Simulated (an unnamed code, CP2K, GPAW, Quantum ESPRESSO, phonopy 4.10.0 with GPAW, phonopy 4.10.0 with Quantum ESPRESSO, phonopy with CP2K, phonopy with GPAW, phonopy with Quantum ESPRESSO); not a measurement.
# TlBr (Fm-3m): phonons from several programs

Aim: the phonons of TlBr (Fm-3m) from the forces of several programs and bases.

Calculated with Quantum ESPRESSO 7.5; DFT LDA, scalar-relativistic, plane waves, JTH PAW pseudopotentials (first level).

Report form: the programs' logs are mostly left out.

## (1) Set-up

The structure is cubic, space group Fm-3m (No. 225). The conventional cell has a = 6.684 Å, b = 6.684 Å, c = 6.684 Å, α = 90.00°, β = 90.00°, γ = 90.00°. Tl has 6 Br at 3.34 Å nearest. Br has 6 Tl at 3.34 Å nearest. Farther neighbours and most contacts between anions are not listed.

Structure file:

```cif
data_structure
_symmetry_space_group_name_H-M 'P 1'
_symmetry_Int_Tables_number 1
_cell_length_a 4.7264
_cell_length_b 4.7264
_cell_length_c 4.7264
_cell_angle_alpha 60.000
_cell_angle_beta 60.000
_cell_angle_gamma 60.000
_cell_volume 74.66
loop_
_atom_site_label
_atom_site_type_symbol
_atom_site_fract_x
_atom_site_fract_y
_atom_site_fract_z
_atom_site_occupancy
Tl1 Tl 0.00000 0.00000 0.00000 1
Br2 Br 0.50000 0.50000 0.50000 1
```

## (2) A first look

A cheap run with smearing and empty bands tells whether the crystal has a gap, which sets the smearing width and the k meshes later on.

This step: DFT LDA, scalar-relativistic, plane waves, PAW; PAW set soft_1 (unnamed code).

input.yaml

```yaml
crystal:
  lattice:
    - [-3.34204176, 0.0, 3.34204176]
    - [0.0, 3.34204176, 3.34204176]
    - [-3.34204176, 3.34204176, 0.0]
  atoms:
    - { symbol: Tl, position: [0.0, 0.0, 0.0] }
    - { symbol: Br, position: [0.5, 0.5, 0.5] }
kpoints:
  mp_grid: { grid: [6, 6, 6] }
hamiltonian:
  xc: lda
  pseudopotentials: { kind: paw, paw: { folder: soft_1 }, xc_functional: pbe }
scf:
  occupations: { method: gaussian, width: 0.1 }
output:
  forces: true
  stress: true
  eigenvalues: true
```

Command:

```bash
$ dft run input.yaml --threads 4 --pin off --max-ram 9216MiB --backend cpu --events-out ev --progress --plain --runs-dir out
```

Elapsed: 1.2 s, on 4 threads of AMD EPYC 9B45 (Zen 5), shared host; peak memory 0.37 GiB; 1.4 s of CPU time.

Worked out from the results:

```yaml
pressure: -2.345 GPa
gap_on_the_k_mesh: 1.958 eV
volume_per_atom: 37.33 Å³
```

A gap of 2.0 eV opens on this mesh, so the crystal is taken as an insulator; the start stands at -2.3 GPa.

## (3) The level's own cell, Quantum ESPRESSO LDA

A level has its own equilibrium cell, which is sought here; levels that aren't relaxed below take the first one's cell. Plane waves with JTH PAW potentials: the basis doesn't move with the atoms and converges with the cutoff.

This step: DFT LDA, scalar-relativistic, plane waves, JTH PAW pseudopotentials (Quantum ESPRESSO 7.5).

relax.py

```python
import os
import numpy as np
from ase.io import read, write
from ase.calculators.espresso import Espresso, EspressoProfile
from ase.constraints import FixSymmetry
from ase.optimize import BFGS
from ase.filters import FrechetCellFilter

def calculator(label):
    return Espresso(profile=EspressoProfile(command='mpirun -n 4 pw.x -nk 4', pseudo_dir=os.path.abspath('pseudo')), directory=label,
                    pseudopotentials={'Tl': 'Tl.upf', 'Br': 'Br.upf'}, kpts=(6, 6, 6),
                    input_data=dict(ecutwfc=54.0, ecutrho=270.0, occupations='smearing', smearing='gaussian', degauss=0.002, conv_thr=1e-10,
                                    mixing_beta=0.7, electron_maxstep=200, tprnfor=True, tstress=True))

atoms = read('POSCAR')
atoms.set_constraint(FixSymmetry(atoms, symprec=1e-3))
atoms.calc = calculator('relax')
opt = BFGS(FrechetCellFilter(atoms), trajectory='relax.traj')
if not opt.run(fmax=0.002, steps=80):
    raise RuntimeError('relaxation not converged')
print('cell', atoms.cell.cellpar().round(4), 'volume per atom', round(atoms.get_volume() / len(atoms), 4))
```

POSCAR

```
Tl Br
 1.0000000000000000
    -3.3420417599999999    0.0000000000000000    3.3420417599999999
     0.0000000000000000    3.3420417599999999    3.3420417599999999
    -3.3420417599999999    3.3420417599999999    0.0000000000000000
 Tl  Br 
   1   1
Direct
 -0.0000000000000000  0.0000000000000000 -0.0000000000000000
  0.5000000000000000  0.5000000000000000  0.5000000000000000
```

Command:

```bash
$ python relax.py
```

The steps of the relaxation:

```csv
step,energy less that of the first step (eV),volume (Å³)
1,0.0000,74.66
2,-0.0136,73.70
3,-0.0628,63.60
4,-0.0713,65.91
5,-0.0708,65.55
```

| conventional cell, symmetrised | before | after | change |
| --- | --- | --- | --- |
| a (Å) | 6.684 | 6.401 | -4.2 % |
| b (Å) | 6.684 | 6.401 | -4.2 % |
| c (Å) | 6.684 | 6.401 | -4.2 % |
| volume (Å³/atom) | 37.33 | 32.78 | -12.2 % |

Final coordinates:

```
Tl Br
1.0
    -3.20028    0.00000    3.20028
     0.00000    3.20028    3.20028
    -3.20028    3.20028    0.00000
Tl Br
1 1
Cartesian
  0.0000 0.0000 0.0000
  -3.2003 3.2003 3.2003
```

Numbers from this step:

```yaml
volume_per_atom: 32.78 Å³
```

The cutoff is raised for this step, since the stress converges more slowly than the forces and a low one would shrink the cell.

## (4) Displaced cells, Quantum ESPRESSO LDA (own cell)

Moving one atom of a 2×2×2 supercell by 0.01 Å and reading all forces gives a row of force constants; symmetry keeps the number of cells small.

forces.py

```python
import os
import numpy as np
from ase.io import read, write
from ase.calculators.espresso import Espresso, EspressoProfile
from glob import glob

def calculator(label):
    return Espresso(profile=EspressoProfile(command='mpirun -n 4 pw.x -nk 4', pseudo_dir=os.path.abspath('pseudo')), directory=label,
                    pseudopotentials={'Tl': 'Tl.upf', 'Br': 'Br.upf'}, kpts=(3, 3, 3),
                    input_data=dict(ecutwfc=40.0, ecutrho=200.0, occupations='smearing', smearing='gaussian', degauss=0.002, conv_thr=1e-10,
                                    mixing_beta=0.7, electron_maxstep=200, tprnfor=True, tstress=False))

forces = []
for name in sorted(glob('POSCAR-*')):
    atoms = read(name, format='vasp')
    atoms.calc = calculator(name.replace('POSCAR', 'disp'))
    forces.append(atoms.get_forces())
    print(name, 'energy', round(atoms.get_potential_energy(), 6), 'eV  largest force', round(float(abs(forces[-1]).max()), 5), 'eV/A', flush=True)
np.save('forces.npy', np.array(forces))
```

POSCAR

```
Tl Br
 1.0000000000000000
    -3.2002810000000008    0.0000000000000000    3.2002810000000013
     0.0000000000000000    3.2002810000000013    3.2002810000000008
    -3.2002810000000008    3.2002810000000008    0.0000000000000000
 Tl  Br 
   1   1
Direct
  0.0000000000000000  0.0000000000000000 -0.0000000000000000
  0.4999999999999999  0.5000000000000001  0.5000000000000000
```

displace.py

```python
import phonopy
from phonopy.interface.calculator import read_crystal_structure, write_supercells_with_displacements

cell, info = read_crystal_structure('POSCAR', interface_mode='vasp')
ph = phonopy.Phonopy(cell, supercell_matrix=[2, 2, 2], primitive_matrix='P')
ph.generate_displacements(distance=0.01)
write_supercells_with_displacements('vasp', ph.supercell, ph.supercells_with_displacements)
ph.save('phonopy_disp.yaml')
print(len(ph.supercells_with_displacements), 'displaced supercells of', len(ph.supercell), 'atoms')
```

Command:

```bash
$ python displace.py
$ python forces.py
```

The largest force component is 0.012 eV/Å. The forces are taken at 40 Ry, well under the cutoff of the relaxation, so they carry a larger basis error.

## (5) From forces to phonons, Quantum ESPRESSO LDA (own cell)

Forces over shifts give the constants, symmetry fills in the rest, and the drift of the forces is removed so that the acoustic modes vanish at Γ. Only wavevectors that fit the supercell are exact.

phonons.py

```python
import numpy as np
import phonopy

ph = phonopy.load('phonopy_disp.yaml', produce_fc=False, is_nac=False)
f = np.load('forces.npy')
ph.forces = f - f.mean(axis=1, keepdims=True)
ph.produce_force_constants()
ph.symmetrize_force_constants()
ph.run_mesh([2, 2, 2], is_gamma_center=True)
for q, w, x in zip(ph.mesh.qpoints, ph.mesh.weights, ph.mesh.frequencies):
    print('q', np.round(q, 4), 'weight', w, 'THz', np.round(x, 3))
ph.run_mesh([15, 15, 15], is_gamma_center=True)
ph.run_thermal_properties(temperatures=[100, 300], cutoff_frequency=0.05)
for t, F, S, C in zip(*ph.thermal_properties.thermal_properties):
    print(f'T {t:.0f} K  F {F:.3f} kJ/mol  S {S:.3f} J/K/mol  Cv {C:.3f} J/K/mol')
```

Command:

```bash
$ python phonons.py
```

Numbers from this step:

| Item | Value |
| --- | --- |
| share of modes beyond 3i cm⁻¹ on the dense interpolated mesh | 0 |
| mean frequency | 60 cm⁻¹ |
| Debye temperature (second moment) | 119 K |
| logarithmic mean frequency | 55 cm⁻¹ |
| lowest frequency on the path | 0 cm⁻¹ |
| highest optical zone-centre mode (no LO-TO term) | 69.57 cm⁻¹ |
| lowest optical zone-centre mode | 69.57 cm⁻¹ |
| lowest mode on the q mesh (acoustic ones at the zone centre apart) | 9.42 cm⁻¹ |
| zero-point energy per atom | 11.16 meV |
| heat capacity at 300 K | 24.75 J/(mol atoms K) |
| vibrational entropy at 300 K | 58.27 J/(mol atoms K) |

No LO-TO term; unit eigenvectors of the mass-weighted matrix. The modes at Γ (shares of kinetic energy by element, %):

```csv
mode,frequency (cm⁻¹),symmetry,Tl %,Br %
1,0.0,T1u,72,28
2,0.0,T1u,72,28
3,0.0,T1u,72,28
4,69.6,T1u,28,72
5,69.6,T1u,28,72
6,69.6,T1u,28,72
```

Displacements in mode 4 (69.6 cm⁻¹), the largest set to 1:
```
Tl1  0.00  0.29 -0.39
Br2 -0.01 -0.73  1.00
```

Frequencies (cm⁻¹) at each irreducible wavevector; negative means imaginary. Frequencies by wavevector:

```
q (fractions)  star  mode 1  mode 2  mode 3  mode 4  mode 5  mode 6
        0 0 0     1       0       0       0   69.57   69.57   69.57
     -0.5 0 0     4    40.5    40.5   69.32   88.43   88.43   106.5
  -0.5 -0.5 0     3    9.42    9.42   14.97   66.47   69.27   69.27
```

Phonopy, no LO-TO term. The phonon branches at the labelled points (cm⁻¹):

| point | branch 1 | branch 2 | branch 3 | branch 4 | branch 5 | branch 6 |
| --- | --- | --- | --- | --- | --- | --- |
| Γ | 0 | 0 | 0 | 70 | 70 | 70 |
| halfway | 28 | 28 | 46 | 70 | 80 | 80 |
| X | 9 | 9 | 15 | 66 | 69 | 69 |
| halfway | 19 | 23 | 26 | 69 | 70 | 72 |
| U | 30 | 34 | 44 | 72 | 77 | 79 |
| jump to K | 30 | 34 | 44 | 72 | 77 | 79 |
| halfway | 34 | 35 | 54 | 75 | 87 | 88 |
| Γ | 0 | 0 | 0 | 70 | 70 | 70 |
| halfway | 31 | 31 | 51 | 78 | 78 | 89 |
| L | 40 | 40 | 69 | 88 | 88 | 106 |
| halfway | 38 | 40 | 58 | 79 | 83 | 93 |
| W | 32 | 32 | 45 | 72 | 78 | 78 |
| halfway | 24 | 27 | 33 | 70 | 71 | 74 |
| X | 9 | 9 | 15 | 66 | 69 | 69 |

Phonopy on the run's constants, 15x15x15 mesh, Gaussian sigma 2.0 cm-1. Phonon density of states against wavenumber; read off at these points; values in 1/cm⁻¹/cell:

| wavenumber (cm⁻¹) | Br | Tl |
| --- | --- | --- |
| -5.0 | 0 | 1.2e-6 |
| 0.0 | 5.0e-5 | 1.3e-4 |
| 5.0 | 1.9e-5 | 4.8e-5 |
| 10.0 | 6.9e-4 | 0.00168 |
| 15.0 | 0.00190 | 0.00464 |
| 20.0 | 0.00435 | 0.0113 |
| 25.0 | 0.00913 | 0.0292 |
| 30.0 | 0.0161 | 0.0714 |
| 33.9 | 0.0196 | 0.130 |
| 35.0 | 0.0190 | 0.148 |
| 37.2 | 0.0160 | 0.164 |
| 40.0 | 0.00962 | 0.107 |
| 45.0 | 0.00405 | 0.0282 |
| 50.0 | 0.00467 | 0.0352 |
| 55.0 | 0.00387 | 0.0382 |
| 60.0 | 0.00213 | 0.0302 |
| 65.0 | 0.00345 | 0.0156 |
| 70.0 | 0.0532 | 0.0177 |
| 75.0 | 0.122 | 0.0223 |
| 80.0 | 0.130 | 0.0207 |
| 81.1 | 0.130 | 0.0194 |
| 85.0 | 0.120 | 0.0125 |
| 90.0 | 0.0519 | 0.00333 |
| 95.0 | 0.0253 | 9.5e-4 |
| 100.0 | 0.0149 | 2.8e-4 |
| 105.0 | 0.00572 | 4.3e-5 |
| 110.0 | 1.8e-4 | 0 |
| 115.0 | 0 | 0 |

Harmonic thermodynamic functions per atom, summed by phonopy over a mesh off the zone centre; melting is ignored. Thermodynamic functions:

```
T (K)  F_vib (meV/atom)  S (J/mol-atom/K)  C_V (J/mol-atom/K)
    0             11.16                 0                   0
   50              7.71             16.66               19.26
  100             -5.13             31.64               23.27
  200            -47.47             48.28               24.51
  300              -103             58.27               24.75
  400            -167.3             65.41               24.83
  500            -238.1             70.95               24.87
  600              -314             75.49               24.89
  700            -394.3             79.33               24.91
  800            -478.3             82.66               24.92
  900            -565.5             85.59               24.92
 1000            -655.6             88.22               24.93
```

The lowest mode on the 2×2×2 mesh, acoustic ones at Γ apart, lies at 9 cm⁻¹.

## (6) Relaxing the cell, GPAW LDA

A level has its own equilibrium cell, which is sought here; levels that aren't relaxed below take the first one's cell. Plane waves don't move with the atoms and converge with the cutoff; the PAW setups add fixed atomic parts.

This step: DFT LDA, scalar-relativistic, plane waves, GPAW PAW setups (GPAW 26.7.0).

relax.py

```python
import os
import numpy as np
from ase.io import read, write
from gpaw import GPAW, PW, FermiDirac
from ase.constraints import FixSymmetry
from ase.optimize import BFGS
from ase.filters import FrechetCellFilter

def calculator(label):
    return GPAW(mode=PW(650), xc='LDA', kpts={'size': (6, 6, 6), 'gamma': True}, occupations=FermiDirac(0.01),
                convergence={'forces': 1e-4, 'density': 1e-7}, maxiter=200, txt=label + '.txt')

atoms = read('POSCAR')
atoms.set_constraint(FixSymmetry(atoms, symprec=1e-3))
atoms.calc = calculator('relax')
opt = BFGS(FrechetCellFilter(atoms), trajectory='relax.traj')
if not opt.run(fmax=0.002, steps=80):
    raise RuntimeError('relaxation not converged')
print('cell', atoms.cell.cellpar().round(4), 'volume per atom', round(atoms.get_volume() / len(atoms), 4))
```

POSCAR is that of step 4.

Command:

```bash
$ mpirun -n 4 gpaw python relax.py
```

Step by step:

| step | energy less that of the first step (eV) | volume (Å³) |
| --- | --- | --- |
| 1 | 0.0000 | 65.55 |
| 2 | -0.0001 | 65.61 |
| 3 | -0.0003 | 65.99 |

| conventional cell, symmetrised | before | after | change |
| --- | --- | --- | --- |
| a (Å) | 6.401 | 6.415 | +0.2 % |
| b (Å) | 6.401 | 6.415 | +0.2 % |
| c (Å) | 6.401 | 6.415 | +0.2 % |
| volume (Å³/atom) | 32.78 | 32.99 | +0.7 % |

Final coordinates:

```
CELL_PARAMETERS angstrom
-3.20734 0.00000 3.20734
0.00000 3.20734 3.20734
-3.20734 3.20734 0.00000
ATOMIC_POSITIONS crystal
Tl 0.00000 0.00000 0.00000
Br 0.50000 0.50000 0.50000
```

Worked out from the results:

```yaml
volume_per_atom: 32.99 Å³
```

Its volume is 0.7 % above that of the first level. The cutoff is raised for this step, since the stress converges more slowly than the forces and a low one would shrink the cell.

## (7) Forces on displaced supercells, GPAW LDA (own cell)

forces.py

```python
import os
import numpy as np
from ase.io import read, write
from gpaw import GPAW, PW, FermiDirac
from glob import glob
from ase.parallel import parprint, world

def calculator(label):
    return GPAW(mode=PW(500), xc='LDA', kpts={'size': (3, 3, 3), 'gamma': True}, occupations=FermiDirac(0.01),
                convergence={'forces': 1e-4, 'density': 1e-7}, maxiter=200, txt=label + '.txt')

forces = []
for name in sorted(glob('POSCAR-*')):
    atoms = read(name, format='vasp')
    atoms.calc = calculator(name.replace('POSCAR', 'disp'))
    forces.append(atoms.get_forces())
    parprint(name, 'energy', round(atoms.get_potential_energy(), 6), 'eV  largest force', round(float(abs(forces[-1]).max()), 5), 'eV/A', flush=True)
if world.rank == 0:
    np.save('forces.npy', np.array(forces))
```

POSCAR

```
Tl Br
 1.0000000000000000
    -3.2073419999999988    0.0000000000000000    3.2073419999999988
     0.0000000000000000    3.2073419999999979    3.2073419999999992
    -3.2073419999999992    3.2073419999999984    0.0000000000000000
 Tl  Br 
   1   1
Direct
 -0.0000000000000000  0.0000000000000000  0.0000000000000000
  0.4999999999999999  0.5000000000000000  0.5000000000000000
```

displace.py is that of step 4.

Command:

```bash
$ python displace.py
$ mpirun -n 4 gpaw python forces.py
```

Worked out from the results:

```yaml
net_force_left_over_by_displaced_cell: 0, 0 eV/Å
```

The largest force component is 0.012 eV/Å.

## (8) From forces to phonons, GPAW LDA (own cell)

phonons.py is that of step 5.

Command:

```bash
$ python phonons.py
```

Numbers from this step:

| Item | Value |
| --- | --- |
| mean frequency | 58.8 cm⁻¹ |
| Debye temperature (second moment) | 117 K |
| logarithmic mean frequency | 54.2 cm⁻¹ |
| highest optical zone-centre mode (no LO-TO term) | 66.62 cm⁻¹ |
| lowest optical zone-centre mode | 66.62 cm⁻¹ |
| lowest mode on the q mesh (acoustic ones at the zone centre apart) | 13.22 cm⁻¹ |
| zero-point energy per atom | 10.94 meV |
| heat capacity at 300 K | 24.76 J/(mol atoms K) |
| vibrational entropy at 300 K | 58.65 J/(mol atoms K) |

No LO-TO term; unit eigenvectors of the mass-weighted matrix. Modes at Γ, with each element's share of the kinetic energy:

```csv
mode,frequency (cm⁻¹),symmetry,Tl %,Br %
1,0.0,T1u,72,28
2,0.0,T1u,72,28
3,0.0,T1u,72,28
4,66.6,T1u,28,72
5,66.6,T1u,28,72
6,66.6,T1u,28,72
```

Frequencies (cm⁻¹) at each irreducible wavevector; negative means imaginary. Frequencies by wavevector:

```csv
q (fractions),star,mode 1,mode 2,mode 3,mode 4,mode 5,mode 6
0 0 0,1,0,0,0,66.62,66.62,66.62
-0.5 0 0,4,39.04,39.04,68.23,86.9,86.9,105.2
-0.5 -0.5 0,3,13.22,13.22,17.76,63.45,66.4,66.4
```

Phonopy, no LO-TO term. Phonon branches along the path, in cm⁻¹:

```
    point  branch 1  branch 2  branch 3  branch 4  branch 5  branch 6
        Γ         0         0         0        67        67        67
  halfway        28        28        45        68        77        77
        X        13        13        18        63        66        66
  halfway        20        25        27        66        67        70
        U        30        35        44        69        74        77
jump to K        30        35        44        69        74        77
  halfway        32        35        53        74        84        86
        Γ         0         0         0        67        67        67
  halfway        30        30        50        76        76        87
        L        39        39        68        87        87       105
  halfway        37        39        57        77        81        91
        W        34        34        44        70        75        75
  halfway        25        29        33        68        68        71
        X        13        13        18        63        66        66
```

Phonopy on the run's constants, 15x15x15 mesh, Gaussian sigma 2.0 cm-1. The phonon density of states by wavenumber; read off at these points; values in 1/cm⁻¹/cell:

```csv
wavenumber (cm⁻¹),Br,Tl
-5.00,0,2.5e-6
-2.50,2.4e-5,6.1e-5
0.00,5.0e-5,1.3e-4
2.50,2.5e-5,6.0e-5
5.00,1.6e-5,4.9e-5
7.50,1.5e-4,4.4e-4
10.00,4.2e-4,0.00118
12.50,6.5e-4,0.0017
15.00,0.00138,0.0037
17.50,0.00265,0.00706
20.00,0.00404,0.0106
22.50,0.00575,0.0173
25.00,0.00846,0.0287
27.50,0.0122,0.0486
30.00,0.0155,0.0774
32.50,0.0184,0.120
34.30,0.0194,0.159
35.00,0.0190,0.169
35.90,0.0180,0.175
37.50,0.0150,0.161
40.00,0.00928,0.0913
42.50,0.00515,0.0353
45.00,0.00435,0.0298
47.50,0.00479,0.0346
50.00,0.00471,0.0363
52.50,0.00425,0.0382
55.00,0.00363,0.0397
57.50,0.00270,0.0366
60.00,0.00207,0.0274
62.50,0.00429,0.0209
65.00,0.0160,0.0193
67.50,0.0487,0.0204
70.00,0.0916,0.0215
72.50,0.118,0.0212
75.00,0.128,0.0204
77.50,0.128,0.0189
80.00,0.125,0.0155
82.50,0.120,0.0117
85.00,0.0941,0.00716
87.50,0.0580,0.00333
90.00,0.0355,0.00154
92.50,0.0264,9.1e-4
95.00,0.0211,5.5e-4
97.50,0.0162,3.0e-4
100.00,0.0124,1.5e-4
102.50,0.00780,5.5e-5
105.00,0.00321,1.1e-5
107.50,5.4e-4,0
110.00,2.8e-5,0
112.50,0,0
```

Harmonic thermodynamic functions per atom, summed by phonopy over a mesh off the zone centre; melting is ignored. Thermodynamic functions:

| T (K) | F_vib (meV/atom) | S (J/mol-atom/K) | C_V (J/mol-atom/K) |
| --- | --- | --- | --- |
| 0 | 10.94 | 0 | 0 |
| 50 | 7.44 | 16.91 | 19.45 |
| 100 | -5.57 | 31.98 | 23.34 |
| 200 | -48.27 | 48.66 | 24.52 |
| 300 | -104.2 | 58.65 | 24.76 |
| 400 | -168.9 | 65.79 | 24.84 |
| 500 | -240.1 | 71.33 | 24.88 |
| 600 | -316.4 | 75.87 | 24.9 |
| 700 | -397.1 | 79.71 | 24.91 |
| 800 | -481.4 | 83.04 | 24.92 |
| 900 | -569.1 | 85.97 | 24.92 |
| 1000 | -659.5 | 88.6 | 24.93 |

The highest mode goes from 106.5 cm⁻¹ in the first level to 105.2 cm⁻¹, in a cell 0.7 % larger.

(Part 1 of 2 ends here.)

[Host names and launcher messages were left out of these logs when they were recorded.]

[Logs are printed without paths, hosts, clocks, repeated set-up lines and the standing remarks that a program may print on its own settings, such as how far it seeks lower states.]

[Hosts, paths, dates, database ids (printed as entryN), source tags and the programs' standing remarks are cut or masked in the printed files.]
